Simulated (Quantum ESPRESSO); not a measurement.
# C K edges of MgNi3C, Dy3AlC and TaC

What does the C K edge say about the empty states of the neighbours?

Each spectrum comes from a core-hole supercell calculation (Quantum ESPRESSO XSpectra, LDA, excited-electron core hole (neutral cell), supercells with 5.4 to 7.0 Å between holes, Lorentzian half width 0.4 eV up to 4 eV, rising linearly to 1.75 eV at 25 eV (folded afterwards from narrower runs), without spin-orbit coupling). Logs are left out.

The database entry behind the starting cell differs from later determinations by our own check (0.1 to 0.3 % short, probably kX units), so it need not match the best structure at ambient conditions.

### 1. The absorbers

| crystal | absorber's surroundings | own zero (eV) | rising edge (eV) | first and strongest maxima up to 24 eV above its own zero, eV (height) |
| --- | --- | --- | --- | --- |
| MgNi3C (Pm-3m) | 6 Ni at 1.90 Å (octahedral, site symmetry m-3m) | 279.9 | 279.7 | 0.4 eV (1.41), 3.9 eV (2.29), 6.8 eV (1.45) and 16.4 eV (1.25) |
| Dy3AlC (Pm-3m) | 6 Dy at 2.44 Å (octahedral, site symmetry m-3m) | 277.6 | 278.3 | 1.6 eV (1.42), 4.0 eV (1.56), 6.3 eV (1.78) and 10.0 eV (1.76) |
| TaC (Fm-3m) | 6 Ta at 2.22 Å (octahedral, site symmetry m-3m) | 279.5 | 279.6 | 3.1 eV (1.61) and 9.1 eV (1.69) |

The rising edge is the photon energy at which the scaled intensity first reaches 0.6 (total-energy differences, less 6.7 eV, the free-atom term for the hole's spin); it carries a common error. In the free atom LDA prices this hole about 3 eV below PBE, which is itself good to a few eV.

### 2. The spectra

Energy from 277.6 eV, the lowest zero; each curve has a mean of 1 over its first 20 eV:

```tsv
E (eV)	MgNi3C	Dy3AlC	TaC
-2.00	0.05	0.07	0.05
-1.25	0.06	0.10	0.06
-0.50	0.07	0.17	0.08
0.25	0.10	0.41	0.10
1.00	0.16	0.93	0.17
1.75	0.36	1.37	0.50
2.50	1.29	0.83	0.96
3.25	0.90	1.06	1.24
4.00	0.89	1.56	1.46
4.75	1.53	1.04	1.60
5.50	1.90	1.30	1.32
6.25	2.28	1.77	0.97
7.00	1.50	1.27	0.94
7.75	1.17	1.18	1.02
8.50	1.23	1.48	1.30
9.25	1.43	1.65	1.44
10.00	1.18	1.76	1.55
10.75	0.77	1.54	1.69
11.50	0.46	1.14	1.61
12.25	0.39	0.86	1.39
13.00	0.38	0.72	1.37
13.75	0.40	0.63	1.28
14.50	0.46	0.59	0.99
15.25	0.55	0.56	0.76
16.00	0.67	0.54	0.61
16.75	0.83	0.53	0.52
17.50	1.04	0.54	0.49
18.25	1.21	0.55	0.47
19.00	1.23	0.57	0.40
19.75	1.05	0.59	0.33
20.50	0.83	0.59	0.30
21.25	0.72	0.60	0.32
22.00	0.71	0.64	0.35
22.75	0.73	0.71	0.37
23.50	0.71	0.81	0.37
24.25	0.67	0.87	0.38
25.00	0.61	0.87	0.41
25.75	0.56	0.85	0.48
26.50	0.54	0.84	0.54
27.25	0.53	0.80	0.58
28.00	0.53	0.73	0.63
28.75	0.50	0.65	0.72
29.50	0.47	0.57	0.82
30.25	0.43	0.51	0.90
31.00	0.40	0.44	0.91
31.75	0.36	0.39	0.85
```

### 3. Reading

After the best relative shift (up to 4 eV allowed) the most alike pair, TaC (Fm-3m) and Dy3AlC (Pm-3m), differs by 28 % r.m.s., the least alike, TaC (Fm-3m) and MgNi3C (Pm-3m), by 57 %. Between 0 and 20 eV on the axis shown, these two part most near 6.2 eV, where MgNi3C (Pm-3m) is higher by 1.3. The rising edges span 1.3 eV, lowest for Dy3AlC (Pm-3m). For MgNi3C (Pm-3m): a K edge sees empty p states; the first features are C p mixed into the empty d states of the Ni neighbours, and the broad ones above probably into the cations' higher empty bands. For Dy3AlC (Pm-3m): a K edge sees empty p states on the absorber. For TaC (Fm-3m): a K edge sees empty p states; the first features are C p mixed into the empty d states of the Ta neighbours, and the broad ones above probably into the cations' higher empty bands.

The starting moments shrank to 0.00 μB or less, so this is hardly a magnetic state. The run has no spin polarisation, although Dy can carry a moment. Lanthanide 4f electrons are frozen in the core. Lifetime broadening is put in by hand, and intensities beyond about 20 eV depend on it. Some cells keep the holes under 6.5 Å apart, so shapes are probably not fully converged. The structures are entries of the Crystallography Open Database and the Materials Project (computed), used as given.

Wall times in the study that this comes from, which may hold more runs than are used here, on shared hosts:

| program | run | level | formula | atoms | k-mesh | cutoff | core hole | hardware | runs | wall time |
| --- | --- | --- | --- | --- | --- | --- | --- | --- | --- | --- |
| Quantum ESPRESSO's pw.x | SCF | LDA | TaC | 2 | 10×10×10 | 43 Ry | – | 4 MPI ranks of Arm Neoverse V1 | 1 | 3.1 s |
| Quantum ESPRESSO's pw.x | SCF | LDA | TaC | 26 | 4×4×4 | 43 Ry | various | 4 MPI ranks of Arm Neoverse V1 | 3 | 9.2 to 12 min each |
| Quantum ESPRESSO's ld1.x | pseudopotential | LDA | TaC | 26 | – | – | XCH | 1 thread of Arm Neoverse V1 | 1 | 0.67 s |
| Quantum ESPRESSO's xspectra.x | absorption spectrum | LDA | TaC | 26 | 5×5×5 | 43 Ry | XCH | 4 MPI ranks of Arm Neoverse V1 | 1 | 6.3 min |
| Quantum ESPRESSO's pw.x | SCF | LDA | Dy3AlC | 5 | 6×6×6 | 43 Ry | – | 4 MPI ranks of Intel Xeon Platinum 8375C at 2.90GHz (Ice Lake) | 1 | 14 s |
| Quantum ESPRESSO's pw.x | SCF | LDA | Dy3AlC | 10 | 5×5×5 | 43 Ry | various | 4 MPI ranks of Intel Xeon Platinum 8375C at 2.90GHz (Ice Lake) | 2 | 35 to 36 s each |
| Quantum ESPRESSO's ld1.x | pseudopotential | LDA | Dy3AlC | 10 | – | – | XCH | 1 thread of Intel Xeon Platinum 8375C at 2.90GHz (Ice Lake) | 1 | 0.77 s |
| Quantum ESPRESSO's xspectra.x | absorption spectrum | LDA | Dy3AlC | 10 | 6×6×6 | 43 Ry | XCH | 4 MPI ranks of Intel Xeon Platinum 8375C at 2.90GHz (Ice Lake) | 1 | 3 min |
| Quantum ESPRESSO's pw.x | SCF | LDA, spin-polarised | MgNi3C | 5 | 7×7×7 | 58 Ry | – | 4 MPI ranks of Arm Neoverse V1 | 1 | 27 s |
| Quantum ESPRESSO's pw.x | SCF | LDA, spin-polarised | MgNi3C | 10 | 7×7×7 | 58 Ry | various | 4 MPI ranks of Arm Neoverse V1 | 3 | 2.1 to 2.2 min each |
| Quantum ESPRESSO's ld1.x | pseudopotential | LDA | MgNi3C | 10 | – | – | XCH | 1 thread of Arm Neoverse V1 | 1 | 0.66 s |
| Quantum ESPRESSO's xspectra.x | absorption spectrum | LDA | MgNi3C | 10 | 8×8×8 | 58 Ry | XCH | 4 MPI ranks of Arm Neoverse V1 | 1 | 14 min |

Each time is that of one step. Some steps read the files of earlier runs, which need not all be listed here.

[Logs are printed without paths, hosts, clocks, repeated set-up lines and the standing remarks that a program may print on its own settings, such as how far it seeks lower states.]

[Hosts, paths, dates, database ids (printed as entryN), source tags and the programs' standing remarks are cut or masked in the printed files.]

[This study's Quantum ESPRESSO runs used version 7.5.]
